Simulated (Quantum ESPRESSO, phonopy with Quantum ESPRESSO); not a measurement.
# Grüneisen parameters and expansion of CaF2 (Fm-3m)

Wanted: mode Grüneisen parameters of CaF2 and a free-energy fit over volumes.

Measurements to reproduce:
- heat capacity C_P per formula unit 68.7 J/mol/K near room temperature (given in “High-Throughput Prediction of Finite-Temperature Properties using the Quasi-Harmonic Approximation”, 2016, arXiv:1603.06924)

Program: Quantum ESPRESSO 7.5. Level of theory: DFT LDA, scalar-relativistic, plane waves, GBRV ultrasoft pseudopotentials. Results are calculated unless marked as measured.

Most raw output is cut from this account.

### Step 1. The starting structure

The structure is cubic, space group Fm-3m (No. 225). Conventional cell: a = 5.462 Å, b = 5.462 Å, c = 5.462 Å, α = 90.00°, β = 90.00°, γ = 90.00°. Nearest to Ca lie 8 F at 2.37 Å. Nearest to F lie 4 Ca at 2.37 Å. Farther neighbours and most contacts between anions are not listed.

### Step 2. Probe on a coarse mesh

Before spending time, one coarse run tells the gap and the pressure of the starting cell.

File probe.in:

```
&control
   calculation = 'scf'
   prefix = 'x'
   outdir = './tmp'
   pseudo_dir = './pseudo'
   tprnfor = .true.
   tstress = .true.
   verbosity = 'high'
/
&system
   ibrav = 0
   nat = 3
   ntyp = 2
   ecutwfc = 45.0
   ecutrho = 270.0
   occupations = 'smearing'
   smearing = 'gaussian'
   degauss = 0.01
/
&electrons
   conv_thr = 1.0d-07
   mixing_beta = 0.7
   electron_maxstep = 100
/
ATOMIC_SPECIES
 Ca     40.0780  Ca.upf
 F      18.9984  F.upf
CELL_PARAMETERS angstrom
     0.000000000    2.731000000    2.731000000
     2.731000000    0.000000000    2.731000000
     2.731000000    2.731000000    0.000000000
ATOMIC_POSITIONS crystal
 Ca     0.000000000   0.000000000   0.000000000
 F      0.250000000   0.250000000   0.250000000
 F      0.750000000   0.750000000   0.750000000
K_POINTS automatic
 6 6 6 0 0 0
```

Run with:

```console
OMP_NUM_THREADS=1 mpirun -n 8 pw.x -nk 8 -in probe.in > probe.out
```

The job ended after 1.6 s (8 MPI ranks of Arm Neoverse V1, shared host; 12 s of CPU time).

Numbers from this step:

```yaml
volume_per_atom: 13.58 Å³
pressure: -6.392 GPa
gap_on_the_k_mesh: 6.903 eV
```

The start is under -6.4 GPa at this level and looks like an insulator or semiconductor on this mesh.

### Step 3. Finding the static equilibrium

The vibrations must be taken about the equilibrium of this functional, not about the starting cell, so the structure is relaxed.

File relax.in:

```
&control
   calculation = 'vc-relax'
   prefix = 'x'
   outdir = './tmp'
   pseudo_dir = './pseudo'
   tprnfor = .true.
   tstress = .true.
   forc_conv_thr = 2.0d-05
   etot_conv_thr = 1.0d-07
   nstep = 40
/
&system
   ibrav = 0
   nat = 3
   ntyp = 2
   ecutwfc = 45.0
   ecutrho = 270.0
   occupations = 'fixed'
   nbnd = 14
/
&electrons
   conv_thr = 1.0d-11
   mixing_beta = 0.7
   electron_maxstep = 100
/
&ions
/
&cell
   press_conv_thr = 0.1
/
ATOMIC_SPECIES
 Ca     40.0780  Ca.upf
 F      18.9984  F.upf
CELL_PARAMETERS angstrom
     0.000000000    2.731000000    2.731000000
     2.731000000    0.000000000    2.731000000
     2.731000000    2.731000000    0.000000000
ATOMIC_POSITIONS crystal
 Ca     0.000000000   0.000000000   0.000000000
 F      0.250000000   0.250000000   0.250000000
 F      0.750000000   0.750000000   0.750000000
K_POINTS automatic
 8 8 8 0 0 0
```

Run with:

```console
OMP_NUM_THREADS=1 mpirun -n 8 pw.x -nk 8 -in relax.in > relax.out
```

Elapsed: 9.4 s, on 8 MPI ranks; 75 s of CPU time.

Relaxation path:

| step | energy less that of the first step (eV) | largest force (eV/Å) | volume (Å³) |
| --- | --- | --- | --- |
| 1 | 0.0000 | 0.0000 | 40.74 |
| 2 | -0.0433 | 0.0000 | 39.41 |
| 3 | -0.0634 | 0.0000 | 37.54 |
| 4 | -0.0639 | 0.0000 | 37.79 |
| 5 | -0.0639 | 0.0000 | 37.77 |
| 6 | -0.0639 | 0.0000 | 37.77 |
| 7 | -0.0634 | 0.0000 | 37.77 |

| conventional cell, symmetrised | before | after | change |
| --- | --- | --- | --- |
| a (Å) | 5.462 | 5.326 | -2.5 % |
| b (Å) | 5.462 | 5.326 | -2.5 % |
| c (Å) | 5.462 | 5.326 | -2.5 % |
| volume (Å³/atom) | 13.58 | 12.59 | -7.3 % |

Final coordinates:

```
CELL_PARAMETERS angstrom
0.00000 2.66303 2.66303
2.66303 0.00000 2.66303
2.66303 2.66303 0.00000
ATOMIC_POSITIONS crystal
Ca 0.00000 0.00000 0.00000
F 0.25000 0.25000 0.25000
F 0.75000 0.75000 0.75000
```

This step gave:

```yaml
volume_per_atom: 12.59 Å³
pressure: -0.009 GPa
gap_on_the_k_mesh: 7.356 eV
```

After the last step pw.x solved the final cell once more on a basis chosen for it, which moves the energy without moving the atoms.

### Step 4. Ground state at this cell

A tight ground state at this cell gives the energy of this member; its pressure is the stress at this cutoff, which can carry an offset from the finite basis.

File scf.in:

```
&control
   calculation = 'scf'
   prefix = 'x'
   outdir = './tmp'
   pseudo_dir = './pseudo'
   tprnfor = .true.
   tstress = .true.
/
&system
   ibrav = 0
   nat = 3
   ntyp = 2
   ecutwfc = 45.0
   ecutrho = 270.0
   occupations = 'fixed'
   nbnd = 14
/
&electrons
   conv_thr = 1.0d-12
   mixing_beta = 0.7
   electron_maxstep = 100
/
ATOMIC_SPECIES
 Ca     40.0780  Ca.upf
 F      18.9984  F.upf
CELL_PARAMETERS angstrom
     0.000000000    2.663030348    2.663030348
     2.663030348    0.000000000    2.663030348
     2.663030348    2.663030348    0.000000000
ATOMIC_POSITIONS crystal
 Ca     0.000000000   0.000000000   0.000000000
 F      0.250000000   0.250000000   0.250000000
 F      0.750000000   0.750000000   0.750000000
K_POINTS automatic
 8 8 8 0 0 0
```

Run with:

```console
OMP_NUM_THREADS=1 mpirun -n 8 pw.x -nk 8 -in scf.in > scf.out
```

It took 2.5 s on 8 MPI ranks; 19 s of CPU time.

On a basis chosen for the relaxed cell the pressure is -0.009 GPa, small enough for phonons.

### Step 5. Born charges and dielectric tensor

In a polar crystal the Born charges and ε∞ give the long-range dipole term that a finite supercell misses. They are those of this k-mesh and were not tested on a denser one; where the gap is small they converge slowly, and the LO modes with them.

File ph.in:

```
phonons
&inputph
   prefix = 'x'
   outdir = './tmp'
   fildyn = 'x.dyn'
   tr2_ph = 1.0d-18
   epsil = .true.
/
0.000000000 0.000000000 0.000000000
```

scf.in is that of step 4.

Run with:

```console
OMP_NUM_THREADS=1 mpirun -n 8 ph.x -nk 8 -in ph.in > ph.out
```

Elapsed: 39 s, on 8 MPI ranks.

ε∞:

```
2.36 0.00 0.00
0.00 2.36 0.00
0.00 0.00 2.36
```

Born charge (rows field, columns displacement), before the sum rule (e), principal values of the symmetric part by kind of site:

| atom | atoms with these values | low | middle | high | mean |
| --- | --- | --- | --- | --- | --- |
| Ca1 | 1 | 2.38 | 2.38 | 2.38 | 2.38 |
| F2 | 2 | -1.19 | -1.19 | -1.19 | -1.19 |

In full for F2:

```
-1.19  0.00  0.00
 0.00 -1.19  0.00
 0.00  0.00 -1.19
```

The Born charges sum to zero within 0.0011 e; the rest is removed before use. Acoustic frequencies in this log differ from zero by the error of the sum rule, which ph.x does not impose.

### Step 6. A displaced supercell

One atom (for the harmonic constants) or a pair of atoms (for the cubic ones) is moved by a few hundredths of an ångström; the forces on all atoms give a column of force constants. The threshold is tight because the forces are small.

System of this step: CaF2. The structure is orthorhombic, space group Imm2 (No. 44). The conventional cell has a = 7.532 Å, b = 10.652 Å, c = 7.532 Å, α = 90.00°, β = 90.00°, γ = 90.00°. Nearest to Ca lie 8 F at 2.29 to 2.32 Å. Ca has 8 F at 2.31 Å nearest. Nearest to Ca lie 8 F at 2.31 Å. Nearest to F lie 4 Ca at 2.29 to 2.31 Å. Farther neighbours and most contacts between anions are not listed.

File disp-00001.in:

```
&control
   calculation = 'scf'
   prefix = 'x'
   outdir = './tmp'
   pseudo_dir = './pseudo'
   tprnfor = .true.
   disk_io = 'none'
/
&system
   ibrav = 0
   nat = 24
   ntyp = 2
   ecutwfc = 45.0
   ecutrho = 270.0
   occupations = 'fixed'
   nbnd = 98
/
&electrons
   conv_thr = 1.0d-11
   mixing_beta = 0.7
   electron_maxstep = 100
/
ATOMIC_SPECIES
 Ca     40.0780  Ca.upf
 F      18.9984  F.upf
CELL_PARAMETERS angstrom
     0.000000000    5.326060696    5.326060696
     5.326060696    0.000000000    5.326060696
     5.326060696    5.326060696    0.000000000
ATOMIC_POSITIONS crystal
 Ca     0.002655271   0.000000000   0.000000000
 Ca     0.500000000   0.000000000   0.000000000
 Ca     0.000000000   0.500000000   0.000000000
 Ca     0.500000000   0.500000000   0.000000000
 Ca     0.000000000   0.000000000   0.500000000
 Ca     0.500000000   0.000000000   0.500000000
 Ca     0.000000000   0.500000000   0.500000000
 Ca     0.500000000   0.500000000   0.500000000
 F      0.125000000   0.125000000   0.125000000
 F      0.625000000   0.125000000   0.125000000
 F      0.125000000   0.625000000   0.125000000
 F      0.625000000   0.625000000   0.125000000
 F      0.125000000   0.125000000   0.625000000
 F      0.625000000   0.125000000   0.625000000
 F      0.125000000   0.625000000   0.625000000
 F      0.625000000   0.625000000   0.625000000
 F      0.375000000   0.375000000   0.375000000
 F      0.875000000   0.375000000   0.375000000
 F      0.375000000   0.875000000   0.375000000
 F      0.875000000   0.875000000   0.375000000
 F      0.375000000   0.375000000   0.875000000
 F      0.875000000   0.375000000   0.875000000
 F      0.375000000   0.875000000   0.875000000
 F      0.875000000   0.875000000   0.875000000
K_POINTS automatic
 3 3 3 0 0 0
```

Run with:

```console
OMP_NUM_THREADS=1 mpirun -n 4 pw.x -nk 4 -in disp-00001.in > disp-00001.out
```

Elapsed: 96 s, on 4 MPI ranks.

Numbers from this step:

| Property | Result |
| --- | --- |
| gap on the k-mesh | 7.355 eV |

Force by atom:

| atom | x (eV/Å) | y (eV/Å) | z (eV/Å) | size |
| --- | --- | --- | --- | --- |
| Ca1 | 0.000 | -0.128 | -0.128 | 0.181 |
| Ca2 | 0.000 | 0.042 | 0.042 | 0.060 |
| Ca3 | 0.023 | -0.015 | 0.019 | 0.033 |
| Ca4 | -0.023 | 0.019 | -0.015 | 0.033 |
| Ca5 | 0.023 | 0.019 | -0.015 | 0.033 |
| Ca6 | -0.023 | -0.015 | 0.019 | 0.033 |
| Ca7 | 0.000 | -0.003 | -0.003 | 0.005 |
| Ca8 | 0.000 | 0.002 | 0.002 | 0.002 |
| F9 | 0.008 | 0.017 | 0.017 | 0.026 |
| F10 | -0.006 | 0.014 | 0.014 | 0.021 |
| F11 | 0.000 | 0.009 | 0.009 | 0.012 |
| F12 | 0.000 | -0.005 | -0.005 | 0.007 |
| F13 | 0.000 | 0.009 | 0.009 | 0.012 |
| F14 | 0.000 | -0.005 | -0.005 | 0.007 |
| F15 | -0.005 | 0.000 | 0.000 | 0.005 |
| F16 | 0.005 | 0.000 | 0.000 | 0.005 |
| F17 | 0.005 | 0.000 | 0.000 | 0.005 |
| F18 | -0.005 | 0.000 | 0.000 | 0.005 |
| F19 | 0.000 | -0.005 | -0.005 | 0.007 |
| F20 | 0.000 | 0.009 | 0.009 | 0.012 |
| F21 | 0.000 | -0.005 | -0.005 | 0.007 |
| F22 | 0.000 | 0.009 | 0.009 | 0.012 |
| F23 | -0.008 | 0.017 | 0.017 | 0.026 |
| F24 | 0.006 | 0.014 | 0.014 | 0.021 |

At this level the gap is 7.35 eV on the k-mesh of the self-consistent run, which can miss the band edges.

### Step 7. Forces on a displaced cell

disp-00002.in, as its differences from disp-00001.in of step 6:

```diff
@@ -30,3 +30,3 @@
 ATOMIC_POSITIONS crystal
- Ca     0.002655271   0.000000000   0.000000000
+ Ca     0.000000000   0.000000000   0.000000000
  Ca     0.500000000   0.000000000   0.000000000
@@ -38,3 +38,3 @@
  Ca     0.500000000   0.500000000   0.500000000
- F      0.125000000   0.125000000   0.125000000
+ F      0.127655271   0.125000000   0.125000000
  F      0.625000000   0.125000000   0.125000000
```

Run with:

```console
OMP_NUM_THREADS=1 mpirun -n 4 pw.x -nk 4 -in disp-00002.in > disp-00002.out
```

Wall time 2.4 min (4 MPI ranks); 9.4 min of CPU time.

### Step 8. Lattice dynamics at this volume, V/V0 1

This step: DFT LDA, scalar-relativistic, plane waves, GBRV ultrasoft pseudopotentials (phonopy with Quantum ESPRESSO 4.10.0 / 7.5).

Wall time 2.4 min (8 threads).

Numbers from this step:

```
point group                              : m-3m
highest frequency                        : 487.4 cm⁻¹
Debye temperature from the second moment : 525 K
lowest frequency on the path             : 0 cm⁻¹
zero-point energy                        : 0.1507 eV/cell
```

Phonopy, LO-TO term from ph.x's tensors. The phonon branches at the labelled points (cm⁻¹):

| point | branch 1 | branch 2 | branch 3 | branch 4 | branch 5 | branch 6 | branch 7 | branch 8 | branch 9 |
| --- | --- | --- | --- | --- | --- | --- | --- | --- | --- |
| Γ | 0 | 0 | 0 | 279 | 279 | 339 | 339 | 339 | 487 |
| halfway | 118 | 118 | 212 | 251 | 251 | 268 | 349 | 349 | 460 |
| X | 160 | 198 | 198 | 202 | 202 | 335 | 351 | 351 | 405 |
| halfway | 164 | 196 | 208 | 211 | 215 | 326 | 348 | 349 | 401 |
| U | 174 | 189 | 224 | 231 | 251 | 303 | 341 | 346 | 389 |
| jump to K | 174 | 189 | 224 | 231 | 251 | 303 | 341 | 346 | 389 |
| halfway | 131 | 131 | 206 | 250 | 299 | 301 | 317 | 347 | 433 |
| Γ | 0 | 0 | 0 | 279 | 279 | 339 | 339 | 339 | 487 |
| halfway | 106 | 106 | 177 | 281 | 281 | 325 | 325 | 328 | 447 |
| L | 146 | 146 | 276 | 294 | 294 | 302 | 302 | 350 | 354 |
| halfway | 171 | 195 | 220 | 249 | 294 | 304 | 305 | 362 | 370 |
| W | 180 | 191 | 214 | 259 | 259 | 300 | 300 | 374 | 376 |
| halfway | 168 | 198 | 206 | 219 | 231 | 318 | 336 | 357 | 396 |
| X | 160 | 198 | 198 | 202 | 202 | 335 | 351 | 351 | 405 |

Harmonic. Thermo, by row:

| T (K) | F_vib (meV/atom) | S (J/mol-atom/K) | C_V (J/mol-atom/K) |
| --- | --- | --- | --- |
| 0 | 50.22 | 0 | 0 |
| 50 | 50.15 | 0.588 | 1.91 |
| 100 | 49.08 | 4 | 8.98 |
| 150 | 45.77 | 8.82 | 14.75 |
| 200 | 39.95 | 13.58 | 18.21 |
| 250 | 31.78 | 17.89 | 20.27 |
| 300 | 21.5 | 21.7 | 21.54 |
| 350 | 9.36 | 25.09 | 22.36 |
| 400 | -4.44 | 28.11 | 22.93 |
| 450 | -19.73 | 30.84 | 23.33 |
| 500 | -36.36 | 33.31 | 23.62 |
| 550 | -54.22 | 35.58 | 23.84 |
| 600 | -73.2 | 37.66 | 24.01 |
| 650 | -93.22 | 39.59 | 24.15 |
| 700 | -114.2 | 41.38 | 24.25 |
| 750 | -136.1 | 43.06 | 24.34 |
| 800 | -158.8 | 44.63 | 24.41 |
| 850 | -182.3 | 46.11 | 24.47 |
| 900 | -206.6 | 47.51 | 24.52 |
| 950 | -231.6 | 48.84 | 24.56 |
| 1000 | -257.2 | 50.1 | 24.6 |

The modes has structure finer than the step of the table below, so its rows give means over 20 cm⁻¹, whole bins alone (the curve runs from -10 to 511 cm⁻¹). Peaks (cm⁻¹: height): Ca 163.6: 0.0155, 252.0: 0.0159, 294.6: 0.0209; F 183.2: 0.0238, 347.0: 0.0503.

Phonopy on the run's constants, 19x19x19 mesh, Gaussian sigma 3.7 cm⁻¹. Modes against wavenumber; means over each step; values in 1/cm⁻¹/cell:

| wavenumber (cm⁻¹) | Ca | F |
| --- | --- | --- |
| 0 | 1.1e-5 | 9.9e-6 |
| 20 | 9.3e-5 | 8.8e-5 |
| 40 | 3.7e-4 | 3.4e-4 |
| 60 | 8.0e-4 | 7.1e-4 |
| 80 | 0.00157 | 0.00131 |
| 100 | 0.00283 | 0.00221 |
| 120 | 0.00500 | 0.00353 |
| 140 | 0.00991 | 0.00591 |
| 160 | 0.0148 | 0.00991 |
| 180 | 0.0149 | 0.0201 |
| 200 | 0.00975 | 0.0161 |
| 220 | 0.00683 | 0.0155 |
| 240 | 0.0136 | 0.0225 |
| 260 | 0.0146 | 0.0248 |
| 280 | 0.0160 | 0.0237 |
| 300 | 0.0164 | 0.0239 |
| 320 | 0.00590 | 0.0248 |
| 340 | 0.00274 | 0.0402 |
| 360 | 0.00192 | 0.0274 |
| 380 | 0.00190 | 0.0145 |
| 400 | 0.00252 | 0.0104 |
| 420 | 0.00263 | 0.00554 |
| 440 | 0.00229 | 0.00342 |
| 460 | 0.00173 | 0.00216 |
| 480 | 7.9e-4 | 8.9e-4 |
| 500 | 1.4e-5 | 1.6e-5 |

No LO-TO term. Modes at Γ, with each element's share of the kinetic energy:

| mode | frequency (cm⁻¹) | symmetry | Ca % | F % |
| --- | --- | --- | --- | --- |
| 1 | 0.0 | T1u | 51 | 49 |
| 2 | 0.0 | T1u | 51 | 49 |
| 3 | 0.0 | T1u | 51 | 49 |
| 4 | 278.9 | T1u | 49 | 51 |
| 5 | 278.9 | T1u | 49 | 51 |
| 6 | 278.9 | T1u | 49 | 51 |
| 7 | 339.2 | T2g | 0 | 100 |
| 8 | 339.2 | T2g | 0 | 100 |
| 9 | 339.2 | T2g | 0 | 100 |

Displacements in mode 5 (278.9 cm⁻¹), the largest set to 1:
```
Ca1  0.00 -0.89  0.95
F2   0.00  0.94 -1.00
F3   0.00  0.94 -1.00
```

Displacements in mode 9 (339.2 cm⁻¹), the largest set to 1:
```
Ca1  0.00  0.00  0.00
F2  -0.14 -0.34  1.00
F3   0.14  0.34 -1.00
```

No mode is imaginary beyond numerical noise along the path.

The time given is that of the 2 pw.x runs on displaced cells behind this step.

### Step 9. Ground state at this cell, V/V0 1.015

This step: DFT LDA, scalar-relativistic, plane waves, GBRV ultrasoft pseudopotentials (Quantum ESPRESSO 7.5).

System of this step: CaF2. Symmetry: Fm-3m, No. 225, cubic system. The conventional cell has a = 5.353 Å, b = 5.353 Å, c = 5.353 Å, α = 90.00°, β = 90.00°, γ = 90.00°. Nearest to Ca lie 8 F at 2.32 Å. Nearest to F lie 4 Ca at 2.32 Å. Farther neighbours and most contacts between anions are not listed.

scf.in, as its differences from that of step 5:

```diff
@@ -26,5 +26,5 @@
 CELL_PARAMETERS angstrom
-     0.000000000    2.663030348    2.663030348
-     2.663030348    0.000000000    2.663030348
-     2.663030348    2.663030348    0.000000000
+     0.000000000    2.676279473    2.676279473
+     2.676279473    0.000000000    2.676279473
+     2.676279473    2.676279473    0.000000000
 ATOMIC_POSITIONS crystal
```

Run with:

```console
OMP_NUM_THREADS=1 mpirun -n 8 pw.x -nk 8 -in scf.in > scf.out
```

Run time: 2.4 s. Hardware: 8 MPI ranks.

At this level the gap is 7.26 eV on the k-mesh of the self-consistent run, which can miss the band edges.

### Step 10. Born charges and dielectric tensor

ph.in is that of step 5.

scf.in is that of step 9.

Run with:

```console
OMP_NUM_THREADS=1 mpirun -n 8 ph.x -nk 8 -in ph.in > ph.out
```

It took 40 s on 8 MPI ranks; 5.2 min of CPU time.

ε∞:

```
2.35 0.00 0.00
0.00 2.35 0.00
0.00 0.00 2.35
```

The Born charges sum to zero within 0.0011 e; the rest is removed before use. Acoustic frequencies in this log differ from zero by the error of the sum rule, which ph.x does not impose.

### Step 11. Forces on a displaced cell

System of this step: CaF2. Symmetry: Imm2, No. 44, orthorhombic system. The conventional cell has a = 7.570 Å, b = 10.705 Å, c = 7.570 Å, α = 90.00°, β = 90.00°, γ = 90.00°. Ca has 8 F at 2.30 to 2.33 Å nearest. Ca has 8 F at 2.32 Å nearest. Nearest to Ca lie 8 F at 2.32 Å. Nearest to F lie 4 Ca at 2.30 to 2.32 Å. Farther neighbours and most contacts between anions are not listed.

disp-00001.in, as its differences from that of step 6:

```diff
@@ -26,7 +26,7 @@
 CELL_PARAMETERS angstrom
-     0.000000000    5.326060696    5.326060696
-     5.326060696    0.000000000    5.326060696
-     5.326060696    5.326060696    0.000000000
+     0.000000000    5.352558947    5.352558947
+     5.352558947    0.000000000    5.352558947
+     5.352558947    5.352558947    0.000000000
 ATOMIC_POSITIONS crystal
- Ca     0.002655271   0.000000000   0.000000000
+ Ca     0.002642126   0.000000000   0.000000000
  Ca     0.500000000   0.000000000   0.000000000
```

Run with:

```console
OMP_NUM_THREADS=1 mpirun -n 4 pw.x -nk 4 -in disp-00001.in > disp-00001.out
```

Wall time 1.7 min (4 MPI ranks).

### Step 12. Lattice dynamics at this volume, V/V0 1.015

This step: DFT LDA, scalar-relativistic, plane waves, GBRV ultrasoft pseudopotentials (phonopy with Quantum ESPRESSO 4.10.0 / 7.5).

Elapsed: 2.3 min, on 8 threads.

No mode is imaginary beyond numerical noise along the path. The highest zone-centre mode (no LO–TO term) moved by -2.4 % for a volume change of +1.5 %.

The time given is that of the 2 pw.x runs on displaced cells behind this step.

### Step 13. Self-consistent run, V/V0 0.985

This step: DFT LDA, scalar-relativistic, plane waves, GBRV ultrasoft pseudopotentials (Quantum ESPRESSO 7.5).

System of this step: CaF2. The structure is cubic, space group Fm-3m (No. 225). Conventional cell: a = 5.299 Å, b = 5.299 Å, c = 5.299 Å, α = 90.00°, β = 90.00°, γ = 90.00°. Nearest to Ca lie 8 F at 2.29 Å. Nearest to F lie 4 Ca at 2.29 Å. Farther neighbours and most contacts between anions are not listed.

scf.in, as its differences from that of step 10:

```diff
@@ -26,5 +26,5 @@
 CELL_PARAMETERS angstrom
-     0.000000000    2.676279473    2.676279473
-     2.676279473    0.000000000    2.676279473
-     2.676279473    2.676279473    0.000000000
+     0.000000000    2.649648060    2.649648060
+     2.649648060    0.000000000    2.649648060
+     2.649648060    2.649648060    0.000000000
 ATOMIC_POSITIONS crystal
```

Run with:

```console
OMP_NUM_THREADS=1 mpirun -n 8 pw.x -nk 8 -in scf.in > scf.out
```

Wall time 2.5 s (8 MPI ranks); 19 s of CPU time.

The run ends at a pressure of 1.58 GPa.

### Step 14. Zone-centre response

ph.in is that of step 10.

scf.in is that of step 13.

Run with:

```console
OMP_NUM_THREADS=1 mpirun -n 8 ph.x -nk 8 -in ph.in > ph.out
```

The job ended after 39 s (8 MPI ranks; 5.1 min of CPU time).

ε∞:

```
2.37 0.00 0.00
0.00 2.37 0.00
0.00 0.00 2.37
```

The Born charges sum to zero within 0.0011 e; the rest is removed before use. Acoustic frequencies in this log differ from zero by the error of the sum rule, which ph.x does not impose.

### Step 15. A displaced supercell

System of this step: CaF2. It takes space group Imm2 (No. 44, orthorhombic). The conventional cell has a = 7.494 Å, b = 10.599 Å, c = 7.494 Å, α = 90.00°, β = 90.00°, γ = 90.00°. Ca has 8 F at 2.28 to 2.31 Å nearest. Nearest to Ca lie 8 F at 2.29 Å. Nearest to F lie 4 Ca at 2.28 to 2.29 Å. Farther neighbours and most contacts between anions are not listed.

disp-00001.in, as its differences from that of step 11:

```diff
@@ -26,7 +26,7 @@
 CELL_PARAMETERS angstrom
-     0.000000000    5.352558947    5.352558947
-     5.352558947    0.000000000    5.352558947
-     5.352558947    5.352558947    0.000000000
+     0.000000000    5.299296120    5.299296120
+     5.299296120    0.000000000    5.299296120
+     5.299296120    5.299296120    0.000000000
 ATOMIC_POSITIONS crystal
- Ca     0.002642126   0.000000000   0.000000000
+ Ca     0.002668682   0.000000000   0.000000000
  Ca     0.500000000   0.000000000   0.000000000
```

Run with:

```console
OMP_NUM_THREADS=1 mpirun -n 4 pw.x -nk 4 -in disp-00001.in > disp-00001.out
```

Wall time 92 s (4 MPI ranks); 6.1 min of CPU time.

(Part 1 of 2 ends here.)

[Logs are printed without paths, hosts, clocks, repeated set-up lines and the standing remarks that a program may print on its own settings, such as how far it seeks lower states.]

[Hosts, paths, dates, database ids (printed as entryN), source tags and the programs' standing remarks are cut or masked in the printed files.]

[A step with changed settings may run another functional than the one named; its input shows which.]

[Of the runs on displaced cells, only some may be shown.]
